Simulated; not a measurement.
# AlRu: heat capacity, zero-point energy and entropy from moments of the phonon spectrum

AlRu is a refractory intermetallic with the caesium chloride structure. To judge its stability against neighbouring phases I need its vibrational free energy, and it would be convenient to carry a single Debye temperature instead of a whole phonon spectrum. I have a computed spectrum, so I can check by hand what is lost for the heat capacity at 150 K, the zero-point energy and the entropy at 500 K.

## What I take from the spectrum

| quantity | symbol | value | unit | origin |
| --- | --- | --- | --- | --- |
| Debye temperature that reproduces the mean square frequency of the computed spectrum | $\Theta_2$ | 454.0 | K | computed [1] |
| geometric mean frequency of the spectrum | $\tilde\nu_{\log}$ | 208.2 | cm⁻¹ | computed [1] |
| temperature for the heat capacity | $T$ | 150 | K | chosen condition |
| temperature for the entropy | $T'$ | 500 | K | chosen condition |
| arithmetic mean frequency of the spectrum | $\langle\tilde\nu\rangle$ | 227.9 | cm⁻¹ | computed [1] |
| highest frequency of the spectrum | $\tilde\nu_{\max}$ | 343.4 | cm⁻¹ | computed [1] |

[1] Computed: unnamed code, DFT PBE, scalar-relativistic, plane waves, PAW; PAW set soft_1.

Constants: $R$ = 8.3145 J/(mol K); $k_B$ = 8.6173×10⁻⁵ eV/K; $hc/k_B$ = 1.4388 K per cm⁻¹.

The frequencies come from linear response in DFT-PBE. The starting structure was taken from the Crystallography Open Database and then relaxed.

The runs behind the computed values (settings):

| task | program | k mesh | q mesh or supercell | cutoff | occupations | volume an atom (Å³) | gap on the mesh (eV) |
| --- | --- | --- | --- | --- | --- | --- | --- |
| phonons by linear response | unnamed code | 9×9×9 | 3×3×3 | 420 eV | methfessel-paxton 0.2 eV | 13.552 | none |

## Choosing the parameter

I treat the vibrations as harmonic at fixed volume. A mode of frequency $\omega$, with $x=\hbar\omega/k_BT$, then contributes

$$C=k_B\frac{x^2e^x}{(e^x-1)^2}=k_B\left[\frac{x/2}{\sinh(x/2)}\right]^2=k_B\left(1-\frac{x^2}{12}+\dots\right).$$

The first departure from the Dulong–Petit value depends only on $\langle\omega^2\rangle$, so this is the moment I match. Agreement at high temperature is then built in, and 150 K, well below $\Theta_2$, is a real test.

The next approximation is the shape. The cell has three acoustic and three optical branches, and I replace all six by one Debye spectrum, $g\propto\omega^2$ up to $\omega_D$. It has

$$\langle\omega^2\rangle=\tfrac35\,\omega_D^2,\qquad \langle\omega\rangle=\tfrac34\,\omega_D .$$

The cruder choice is an Einstein model, with every mode at the root mean square frequency, so that $\Theta_E=\sqrt{3/5}\,\Theta_2$.

## Heat capacity at 150 K

The reduced Debye temperature is

$$x_D=\frac{\Theta_2}{T}=\frac{454.0\ \text{K}}{150\ \text{K}}=3.027 .$$

Summing the mode formula over the Debye spectrum gives, for a mole of atoms,

$$C_D=\frac{9R}{x_D^3}\,I,\qquad I=\int_0^{x_D}\frac{t^4e^t}{(e^t-1)^2}\,dt .$$

I do the integral by Simpson's rule with eight intervals. The integrand goes as $t^2$ near the origin, so its first entry is zero.

Integrand t⁴eᵗ/(eᵗ − 1)² at 9 even points from 0 to the upper limit (arithmetic):

| t | integrand | Simpson weight |
| --- | --- | --- |
| 0 | 0 | 1 |
| 0.3784 | 0.1415 | 4 |
| 0.7568 | 0.5461 | 2 |
| 1.135 | 1.159 | 4 |
| 1.514 | 1.899 | 2 |
| 1.892 | 2.679 | 4 |
| 2.270 | 3.412 | 2 |
| 2.649 | 4.032 | 4 |
| 3.027 | 4.494 | 1 |

A third of the step, $0.3784/3$, times the weighted sum gives $I=6.086$. Hence

$$C_D=\frac{9\times8.3145\times6.086}{3.027^3}=16.42\ \text{J/(mol K)} .$$

For small $x_D$ the integral tends to $x_D^3/3$ and $C_D$ to $3R$, as it must.

For the Einstein model,

$$x_E=\sqrt{0.6}\times3.027=2.345,$$

$$C_E=3\times8.3145\times\frac{2.345^2\,e^{2.345}}{(e^{2.345}-1)^2}=16.08\ \text{J/(mol K)} .$$

## Zero-point energy

Each atom has three modes, each with $\hbar\omega/2$. With the Debye mean frequency,

$$Z=\tfrac32\hbar\langle\omega\rangle=\tfrac98k_B\Theta_2=\tfrac98\times8.6173\times10^{-5}\ \text{eV/K}\times454.0\ \text{K}=44.01\ \text{meV} .$$

## Entropy at 500 K

Here I can avoid assuming a shape. The free energy of a mode is $k_BT\ln[2\sinh(x/2)]$. Expanding it in $x$ and taking $-\partial/\partial T$ gives

$$\frac{S}{k_B}=1-\ln x+\frac{x^2}{24}-\frac{x^4}{960}+\dots$$

At 500 K even the highest mode has $x$ just below 1, so the fourth-order term is at most about 0.03 J/(mol K) for a mole of atoms, and I drop it. The average over modes brings in the geometric mean frequency, while $\langle x^2\rangle=0.6\,(\Theta_2/T')^2$ follows from the definition of $\Theta_2$:

$$S=3R\left[1+\ln\frac{T'}{(hc/k_B)\,\tilde\nu_{\log}}+\frac{0.6\,(\Theta_2/T')^2}{24}\right]$$

$$S=3\times8.3145\left[1+\ln\frac{500}{1.4388\times208.2}+\frac{0.6\,(454.0/500)^2}{24}\right]=38.24\ \text{J/(mol K)} .$$

This uses two moments, so it is not yet a one-parameter model. For a Debye spectrum $\langle\ln\omega\rangle=\ln\omega_D-\tfrac13$, and the Debye temperature that reproduces the leading entropy is therefore

$$\Theta_0=e^{1/3}\times1.4388\times208.2=418.1\ \text{K} .$$

To compare the shapes I also want the cut-off that belongs to $\Theta_2$:

$$\tilde\nu_D=\frac{454.0}{1.4388}=315.5\ \text{cm}^{-1} .$$

## Against the full spectrum

| quantity | by hand | reference | unit | hand value less reference |
| --- | --- | --- | --- | --- |
| Debye heat capacity at 150 K, against the sum over the full harmonic spectrum | 16.42 | 16.83 (a) | J/(mol K) | −0.41 (−2.4 %) |
| Einstein heat capacity at 150 K, against the sum over the full harmonic spectrum | 16.08 | 16.83 (a) | J/(mol K) | −0.75 (−4.5 %) |
| zero-point energy an atom, against the sum over the full harmonic spectrum | 44.01 | 42.38 (a) | meV | +1.6 (+3.8 %) |
| entropy at 500 K, against the sum over the full harmonic spectrum | 38.24 | 38.23 (a) | J/(mol K) | +0.010 (+0.0 %) |

(a) Full calculation, as in [1].

The references are sums over the same computed spectrum from which the moments were taken. They test the assumed shape, not PBE.

The zero-point miss can be traced completely. The exact harmonic value is $\tfrac32hc\langle\tilde\nu\rangle$, so only the mean frequency matters. The computed ratio $\langle\tilde\nu\rangle/\tilde\nu_D$ is $227.9/315.5=0.722$, where the Debye shape has 0.75, and that accounts for the whole excess. A smaller mean at the same mean square also shows that the computed spectrum is relatively broader than Debye's.

The same breadth explains the heat capacities. The product formula for $\sinh$ turns the mode heat capacity into

$$\frac{C}{k_B}=\prod_{n=1}^{\infty}\left(1+\frac{x^2}{4\pi^2n^2}\right)^{-2},$$

which is convex in $x^2$. At fixed $\langle\omega^2\rangle$ any spread of frequencies therefore raises $C$, and the Einstein value is a strict lower bound. Debye's spread recovers 0.34 of the missing 0.75 J/(mol K). The rest must also come from the shape, because the second moment is the same on both sides, and the full calculation does show a wider spread of squared frequencies than Debye's.

The breadth beyond Debye's comes mainly from the masses. Ruthenium is nearly four times as heavy as aluminium, while the restoring forces on the two atoms differ by only about a third in the full calculation. That calculation also shows the spectrum split in two, with mainly ruthenium motion below a gap and mainly aluminium motion above it. The highest computed frequency, 343.4 cm⁻¹, lies above the Debye cut-off.

The entropies agree to about 0.01 J/(mol K), but this confirms only the truncated series, since both moments came from the reference spectrum. A Debye model with $\Theta_2$ alone would be low by $3R\ln(\Theta_2/\Theta_0)$, about 2 J/(mol K) or 5 %. With $\Theta_0$ alone it would be good to about 0.1 J/(mol K), while the zero-point energy, proportional to $\Theta$, would be about 4 % too low instead of too high, and the Debye formula would put the heat capacity at 150 K some 3 to 4 % too high instead of 2.4 % too low. Either Debye temperature thus serves all three quantities to about 5 %. If I carry only one, $\Theta_0$ is the better choice: it nearly removes the entropy error and costs little in the other two.

For real AlRu the frequencies themselves matter as much as the shape. An error of some 3 % in all of them, not unusual for PBE in a metal, would move the zero-point energy by 3 %, the heat capacity at 150 K by about 2 %, and the entropy by about 0.7 J/(mol K). A measured $C_P$ would also contain thermal expansion, anharmonicity and the electrons, which neither side of this comparison includes.

Measured cost of this study's runs, whether or not they are used above (PBE, AlRu, 2 atoms, cutoff 420 eV), all on 1 × NVIDIA GB200 (shared by up to 2 runs) with 16 threads of Arm Neoverse V2, shared host:

| run | k-mesh | q-mesh | dense mesh | wall time |
| --- | --- | --- | --- | --- |
| cell relaxation | 10×10×10 | – | – | 2.1 s |
| DFPT phonons and electron-phonon coupling | 9×9×9 | 3×3×3 | 16×16×16 | 21 s |
